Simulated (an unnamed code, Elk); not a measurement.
# Optical response of a layer of WSeS (model structure), part 2 of 2

A sheet has no bulk dielectric constant, so the results for WSeS (model structure) are given per area. The cell was made here by substitution or stacking, whether or not such a phase is known. The cell is first relaxed with the unnamed code.

Elk 11.2.3 (patched build); DFT, PBE, all-electron APW+lo, Dirac cores, scalar-relativistic bands, independent-particle optical response without local fields.

So far: The structure; Relaxation.

## 3. Ground state

First the ground state: is it a metal or has it a gap?

This step: DFT, PBE, all-electron APW+lo, Dirac cores, scalar-relativistic bands, ground state (Elk 11.2.3 (patched build)).

The cell differs from the one that the last finished run ended in (c 30.277 → 19.125 Å).

Input file elk.in:

```
tasks
  0
  120

xctype
  20

nempty
  30

lorbcnd
  .true.

rgkmax
  7.0

swidth
  0.0018375

maxscl
  100

epsengy
  1e-05

sppath
  './'

avec
  6.145235707119 -0.000000005264 0.000000000000
  -3.072617849000 5.321930237240 0.000000000000
  0.000000000000 0.000000000000 36.141012133468

atoms
  3
  'W.in'
  1
  1.000000000000 1.000000000000 0.495406683100   0.000 0.000 0.000
  'Se.in'
  1
  0.333333333333 0.666666666667 0.584978625400   0.000 0.000 0.000
  'S.in'
  1
  0.333333333333 0.666666666667 0.415021374600   0.000 0.000 0.000

ngridk
  20 20 1
```

On the command line:

```console
OMP_NUM_THREADS=4 elk
```

Numbers of over 12 decimals in the logs are rounded to 6 here.

The program printed:

```text
┌─────────────────────────┐
│ Elk code version 11.2.3 │
└─────────────────────────┘

All units are atomic (Hartree, Bohr, etc.)

┌─────────────────────────────────────────────────┐
│ Ground-state run starting from atomic densities │
└─────────────────────────────────────────────────┘

Lattice vectors :
   6.145235707     -0.5264000000E-08   0.000000000
  -3.072617849       5.321930237       0.000000000
   0.000000000       0.000000000       36.14101213

Reciprocal lattice vectors :
   1.022448220      0.5903107539      -0.000000000
  0.1011318674E-08   1.180621510      -0.000000000
  -0.000000000      -0.000000000      0.1738519465

Unit cell volume      :    1181.974299
Brillouin zone volume :   0.2098609197

Muffin-tin inner radius fraction :   0.1000000000E-01

Nuclei treated as point charges

Species : 1 (W)
 parameters loaded from : W.in
 name : tungsten
 nuclear charge    :   -74.00000000
 electronic charge :    74.00000000
 atomic mass :    335119.8193
 muffin-tin radius :    2.439006403
 number of radial points in muffin-tin :   1393
 inner part over the whole radius :   0.9946263561E-02
 number on inner part of muffin-tin    :    996
 approximate nuclear radius :   0.1010025921E-03
 number of mesh points to nuclear radius :    524
 atomic positions (lattice), magnetic fields (Cartesian) :
  1 :   0.00000000  0.00000000  0.00000000    0.00000000  0.00000000  0.00000000

Species : 2 (Se)
 parameters loaded from : Se.in
 name : selenium
 nuclear charge    :   -34.00000000
 electronic charge :    34.00000000
 atomic mass :    143935.2749
 muffin-tin radius :    2.193632850
 number of radial points in muffin-tin :    993
 inner part over the whole radius :   0.9923346780E-02
 number on inner part of muffin-tin    :    701
 approximate nuclear radius :   0.7785908700E-04
 number of mesh points to nuclear radius :    344
 atomic positions (lattice), magnetic fields (Cartesian) :
  1 :   0.33333333  0.66666667  0.08957194    0.00000000  0.00000000  0.00000000

Species : 3 (S)
 parameters loaded from : S.in
 name : sulphur
 nuclear charge    :   -16.00000000
 electronic charge :    16.00000000
 atomic mass :    58450.91931
 muffin-tin radius :    2.096644941
 number of radial points in muffin-tin :    793
 inner part over the whole radius :   0.9843854503E-02
 number on inner part of muffin-tin    :    553
 approximate nuclear radius :   0.6195814986E-04
 number of mesh points to nuclear radius :    251
 atomic positions (lattice), magnetic fields (Cartesian) :
  1 :   0.33333333  0.66666667  0.91961469    0.00000000  0.00000000  0.00000000

Total number of atoms per unit cell :    3
Total muffin-tin volume :    143.5981979
 ratio of muffin-tin to unit cell volume :   0.1214901187

Spin treatment :
 spin-unpolarised

Number of Bravais lattice symmetries :   24
Number of crystal symmetries         :    6
Crystal has no inversion symmetry
Complex Hermitian eigensolver will be used

k-point grid :     20    20     1
k-point offset :    0.000000000       0.000000000       0.000000000
k-point set is reduced with full crystal symmetry group
Total number of k-points :       77

Muffin-tin radius times maximum |G+k| :    7.000000000
 using average radius
Maximum |G+k| for APW functions       :    3.120688530
Maximum (1/2)|G+k|²                   :    4.869348451
Maximum |G| for potential and density :    12.00000000
Constant for pseudocharge density :    7
 order of it for each species :   14  14  14
 order of it for pair densities of each species (exact exchange by exxq0 0: 14) :   12   9   8
Radial integration step length :    1

G-vector grid sizes :     24    24   140
Number of G-vectors :    34513

Maximum angular momentum used for
 APW functions            :    8
 outer part of muffin-tin :    6
 inner part of muffin-tin :    2

Total nuclear charge    :   -124.0000000
Total core charge       :    74.00000000
Total valence charge    :    50.00000000
Total excess charge     :    0.000000000
Total electronic charge :    124.0000000

Effective Wigner radius, rₛ :    1.315323501

Number of empty states         :     90
Total number of valence states :    116
Total number of core states    :     74

Conduction state local-orbitals added automatically
Third-order local-orbitals added for an l without core states : F
Total number of local-orbitals :    199

Exchange-correlation functional :     20     0     0
 Perdew-Burke-Ernzerhof, Phys. Rev. Lett. 77, 3865 (1996)
 gradient requirement :    1
 generalised gradient approximation (GGA)

Smearing type :    3
 Fermi-Dirac
Smearing width :   0.1837500000E-02
Effective electronic temperature (K) :    580.2366081

Mixing type :    3
 Broyden mixing, J. Phys. A: Math. Gen. 17, L317 (1984)

Kohn-Sham potential initialised from atomic data

┌──────────────────────────────┐
│ Self-consistent loop started │
└──────────────────────────────┘

┌─────────────────┐
│ Loop number : 1 │
└─────────────────┘

Energies :
 Fermi                       :    -0.86981237520330E-01
 sum of occupied eigenvalues :     -11578.134599744
 electron kinetic            :      21099.387139967
 core electron kinetic       :      20242.000086425
 Coulomb                     :     -39656.811459955
 Coulomb potential           :     -32105.698502297
 nuclear-nuclear             :      3928.0216776308
 electron-nuclear            :     -55073.432924215
 Hartree                     :      11488.599786629
 Madelung                    :     -23603.962208807
 xc potential                :     -571.82323741441
 exchange                    :     -432.10257834030
 correlation                 :     -6.824126
 electron entropic           :    -0.72109482064254E-10
 total energy                :     -18996.351024115

Density of states at Fermi energy :   0.1112474277E-05
 (states/Hartree/unit cell)

Estimated indirect band gap :   0.6459541309E-01
 from k-point 77 to k-point 77
Estimated direct band gap   :   0.6459541309E-01
 at k-point 77

Charges :
 core                        :    74.00000000
 valence                     :    50.00000000
 interstitial                :    6.134398152
 muffin-tins (core leakage)
  species : 1 (W)
   atom 1                    :    71.51102376     (  0.1384501317E-05)
  species : 2 (Se)
   atom 1                    :    31.92431005     (  0.2284047425E-03)
  species : 3 (S)
   atom 1                    :    14.43026804     (  0.1398706222E-03)
 total in muffin-tins        :    117.8656018
 total calculated charge     :    123.9975666
 total charge                :    124.0000000
 error                       :   0.2433376969E-02

┌─────────────────┐
│ Loop number : 2 │
└─────────────────┘

Energies :
 Fermi                       :    -0.86234059175718E-01
 sum of occupied eigenvalues :     -11578.140715780
 electron kinetic            :      21099.344313563
 core electron kinetic       :      20241.906113829
 Coulomb                     :     -39656.934021402
 Coulomb potential           :     -32105.513994363
 nuclear-nuclear             :      3928.0216776308
 electron-nuclear            :     -55073.862852687
 Hartree                     :      11488.907153654
 Madelung                    :     -23604.177024220
 xc potential                :     -571.97103498075
 exchange                    :     -432.10769322493
 correlation                 :     -6.824173
 electron entropic           :    -0.72763457019236E-10
 total energy                :     -18996.521574537

Density of states at Fermi energy :   0.1122541033E-05
 (states/Hartree/unit cell)

Estimated indirect band gap :   0.6458414003E-01
 from k-point 77 to k-point 77
Estimated direct band gap   :   0.6458414003E-01
 at k-point 77

Charges :
 core                        :    74.00000000
 valence                     :    50.00000000
 interstitial                :    6.133463004
 muffin-tins (core leakage)
  species : 1 (W)
   atom 1                    :    71.51613848     (  0.1382321386E-05)
  species : 2 (Se)
   atom 1                    :    31.92706766     (  0.2283803714E-03)
  species : 3 (S)
   atom 1                    :    14.42333085     (  0.1399235335E-03)
 total in muffin-tins        :    117.8665370
 total calculated charge     :    123.9975667
 total charge                :    124.0000000
 error                       :   0.2433250439E-02

RMS change in Kohn-Sham potential (target) :   0.2796253366     (  0.1000000000E-05)
Absolute change in total energy (target)   :   0.1705504222     (  0.1000000000E-04)

[... 16 loops left out ...]

┌──────────────────┐
│ Loop number : 19 │
└──────────────────┘

Energies :
 Fermi                       :    -0.10055977781874E-01
 sum of occupied eigenvalues :     -11571.533511130
 electron kinetic            :      21103.552926635
 core electron kinetic       :      20241.563623885
 Coulomb                     :     -39660.075889606
 Coulomb potential           :     -32101.572680368
 nuclear-nuclear             :      3928.0216776308
 electron-nuclear            :     -55084.111134765
 Hartree                     :      11496.013567528
 Madelung                    :     -23609.289549422
 xc potential                :     -573.51375739667
 exchange                    :     -432.28719276896
 correlation                 :     -6.823482
 electron entropic           :    -0.83280805391023E-10
 total energy                :     -18995.633638060

Density of states at Fermi energy :   0.1252379482E-05
 (states/Hartree/unit cell)

Estimated indirect band gap :   0.6506987979E-01
 from k-point 77 to k-point 77
Estimated direct band gap   :   0.6506987979E-01
 at k-point 77

Charges :
 core                        :    74.00000000
 valence                     :    50.00000000
 interstitial                :    6.038531309
 muffin-tins (core leakage)
  species : 1 (W)
   atom 1                    :    71.73958574     (  0.1303150022E-05)
  species : 2 (Se)
   atom 1                    :    31.94773480     (  0.2264149317E-03)
  species : 3 (S)
   atom 1                    :    14.27414815     (  0.1401348811E-03)
 total in muffin-tins        :    117.9614687
 total calculated charge     :    123.9976864
 total charge                :    124.0000000
 error                       :   0.2313575595E-02

RMS change in Kohn-Sham potential (target) :   0.1438626173E-07 (  0.1000000000E-05)
Absolute change in total energy (target)   :   0.3323548299E-05 (  0.1000000000E-04)

Convergence targets achieved

┌──────────────────┐
│ Loop number : 20 │
└──────────────────┘

Energies :
 Fermi                       :    -0.10055984145772E-01
 sum of occupied eigenvalues :     -11571.533511860
 electron kinetic            :      21103.552925943
 core electron kinetic       :      20241.563623410
 Coulomb                     :     -39660.075889615
 Coulomb potential           :     -32101.572679966
 nuclear-nuclear             :      3928.0216776308
 electron-nuclear            :     -55084.111135185
 Hartree                     :      11496.013567939
 Madelung                    :     -23609.289549632
 xc potential                :     -573.51375783658
 exchange                    :     -432.28719277032
 correlation                 :     -6.823482
 electron entropic           :    -0.83280811092841E-10
 total energy                :     -18995.633638762

Density of states at Fermi energy :   0.1252379574E-05
 (states/Hartree/unit cell)

Estimated indirect band gap :   0.6506987948E-01
 from k-point 77 to k-point 77
Estimated direct band gap   :   0.6506987948E-01
 at k-point 77

Charges :
 core                        :    74.00000000
 valence                     :    50.00000000
 interstitial                :    6.038531300
 muffin-tins (core leakage)
  species : 1 (W)
   atom 1                    :    71.73958575     (  0.1303147755E-05)
  species : 2 (Se)
   atom 1                    :    31.94773480     (  0.2264149307E-03)
  species : 3 (S)
   atom 1                    :    14.27414815     (  0.1401348820E-03)
 total in muffin-tins        :    117.9614687
 total calculated charge     :    123.9976864
 total charge                :    124.0000000
 error                       :   0.2313575641E-02

┌──────────────────────────────┐
│ Self-consistent loop stopped │
└──────────────────────────────┘

Warning : core states of species 2 leak from the muffin-tin :   0.2264149307E-03

Warning : core states of species 3 leak from the muffin-tin :   0.1401348820E-03

Wrote STATE.OUT
```

Numbers from this step:

* total energy: -18996 Ha
* Fermi energy: -0.2736 eV
* DOS at the Fermi level: 4.60e-8 states/eV/cell
* gap on the k-mesh: 1.771 eV
* direct gap on the mesh: 1.771 eV

There is a gap, 1.77 eV on this mesh (points off the mesh can give less), so no carriers' term is needed.

## 4. Independent particles

With the density converged, the vertical transitions are summed over the zone.

This step: DFT, PBE, all-electron APW+lo, Dirac cores, scalar-relativistic bands, independent-particle optical response without local fields (Elk 11.2.3 (patched build)).

Changes to elk.in since step 3:

```diff
@@ -1,4 +1,7 @@
 tasks
-  0
-  120
+  121
+
+optcomp
+  1 1
+  3 3
 
@@ -17,9 +20,7 @@
 swidth
-  0.0018375
+  0.0036749
 
-maxscl
-  100
-
-epsengy
-  1e-05
+wplot
+  400 100 0
+  0.0 0.55124
```

On the command line:

```console
OMP_NUM_THREADS=4 elk
```

The program printed:

```text
┌─────────────────────────────────┐
│ Elk code version 11.2.3 started │
└─────────────────────────────────┘

Info(readinput): the functional depends on the density's gradient
 muffin-tin radial points multiplied by    2.00000
 (not where nrmtscf is given)

┌────────────────────┐
│ Current task : 121 │
└────────────────────┘
Info(checkmt): changed muffin-tin radius of species 1 (W) from   2.8000 to   2.4390
Info(checkmt): changed muffin-tin radius of species 2 (Se) from   2.4000 to   2.1936
Info(checkmt): changed muffin-tin radius of species 3 (S) from   2.2000 to   2.0966

Info(findsymcrys): atomic basis shift (lattice) :
   0.000000000       0.000000000      0.5045933169
See GEOMETRY.OUT for new atomic positions

Info(dielectric):
 dielectric tensor written to EPSILON_ij.OUT
 optical conductivity written to SIGMA_ij.OUT
 for components
  i = 1, j = 1
  i = 3, j = 3

┌──────────────────┐
│ Elk code stopped │
└──────────────────┘
```

This step gave:

* static polarisability along x: 7.126 Å
* strongest absorbance peak: 4.057 eV
* peak absorbance: 19.13 %

The absorbance of the free sheet, E ∥ x has structure finer than the step of the table below, so its rows give means over 0.5 eV, whole bins alone (the curve runs from 0 to 15.0 eV). Peaks (eV: height): 3.08: 18.0, 4.05: 19.1, 5.25: 17.6, 10.72: 14.0.

Values under the direct gap are tails of Lorentzian lines. Absorbance of the free sheet, E ∥ x against photon energy; means over each step:

photon energy (eV), absorbance of the free sheet, E ∥ x (%) and a bar:
```
      0.5        0.0 
      1.0        0.1 
      1.5        1.0 ##
      2.0        4.4 ########
      2.5       10.8 ###################
      3.0       16.2 ############################
      3.5       15.1 ##########################
      4.0       17.3 ##############################
      4.5       16.1 ############################
      5.0       14.4 #########################
      5.5       16.3 ############################
      6.0       15.1 ##########################
      6.5       15.8 ###########################
      7.0       14.4 #########################
      7.5        9.9 #################
      8.0       10.6 ##################
      8.5        9.4 ################
      9.0       10.2 ##################
      9.5       11.5 ####################
     10.0       12.1 #####################
     10.5       12.7 ######################
     11.0       13.0 #######################
     11.5       11.8 #####################
     12.0       10.5 ##################
     12.5       10.4 ##################
     13.0        9.3 ################
     13.5        7.8 ##############
     14.0        7.7 #############
     14.5        7.6 #############
```

The Im polarisability per area, E ∥ x has structure finer than the step of the table below, so its rows give means over 0.5 eV, whole bins alone (the curve runs from 0 to 15.0 eV). Peaks (eV: height): 3.08: 11.3, 4.05: 9.30, 5.25: 6.48.

Values under the direct gap are tails of Lorentzian lines. The Im polarisability per area, E ∥ x by photon energy; means over each step:

| photon energy (eV) | Im polarisability per area, E ∥ x (Å) |
| --- | --- |
| 0.5 | 0.0723 |
| 1.0 | 0.198 |
| 1.5 | 1.02 |
| 2.0 | 3.59 |
| 2.5 | 7.68 |
| 3.0 | 10.2 |
| 3.5 | 8.10 |
| 4.0 | 8.32 |
| 4.5 | 6.81 |
| 5.0 | 5.33 |
| 5.5 | 5.62 |
| 6.0 | 4.68 |
| 6.5 | 4.57 |
| 7.0 | 3.81 |
| 7.5 | 2.31 |
| 8.0 | 2.34 |
| 8.5 | 1.93 |
| 9.0 | 1.99 |
| 9.5 | 2.15 |
| 10.0 | 2.17 |
| 10.5 | 2.19 |
| 11.0 | 2.16 |
| 11.5 | 1.84 |
| 12.0 | 1.55 |
| 12.5 | 1.47 |
| 13.0 | 1.25 |
| 13.5 | 0.992 |
| 14.0 | 0.936 |
| 14.5 | 0.891 |

The Re polarisability per area, E ∥ x by photon energy:

```csv
photon energy (eV),"Re polarisability per area, E ∥ x (Å)"
0.0,7.13
0.5,7.30
1.0,7.90
1.5,9.56
2.0,10.4
2.5,12.2
3.0,6.40
3.5,2.80
4.0,2.16
4.5,-0.919
5.0,-0.151
5.5,-0.247
6.0,-1.29
6.5,-1.58
7.0,-1.83
7.5,-1.67
8.0,-1.21
8.5,-1.46
9.0,-0.542
9.5,-0.582
10.0,-0.809
10.5,-0.757
11.0,-1.24
11.5,-1.17
12.0,-1.53
12.5,-1.23
13.0,-1.35
13.5,-1.35
14.0,-1.14
14.5,-1.32
```

## 5. Results

```yaml
static_polarisability_along_x: 7.13 Å
strongest_absorbance_peak: 4.06 eV
peak_absorbance: 19.1 %
```

What this shows: At this level (PBE, independent particles) the WSeS sheet has a static in-plane polarisability of 7.13 Å and absorbs 4.5 % of green light at normal incidence. In the base run the highest peak of the absorbance is 19.1 % of normally incident light, at 4.06 eV (E ∥ x, up to 15 eV). On the mesh the gap is 1.77 eV and the least direct gap 1.77 eV. Excitons and phonon-assisted transitions are missing, and so are local fields; PBE gaps are as a rule too small, which pulls the onset down and the polarisability up. Spin-orbit coupling is left out although heavy atoms are present. The sum runs over mesh points, so small or evenly spaced maxima can still be ripples of the mesh. In the base run the cell is 19.1 Å high, and the in-plane polarisability is (ε − 1) times that height over 4π; a run in another cell uses its own height. The mesh misses the corner K of the hexagonal zone, so gaps read from it can be too wide where band edges lie there. Besides steps told in other documents, this task had 3 steps that ran out of time; those not told in a step above aren't shown.

[Machine, clock and banner lines and Python warnings are left out of the logs.]

[Logs are printed without paths, hosts, clocks, repeated set-up lines and the standing remarks that a program may print on its own settings, such as how far it seeks lower states.]

[Hosts, paths, dates, database ids (printed as entryN), source tags and the programs' standing remarks are cut or masked in the printed files.]
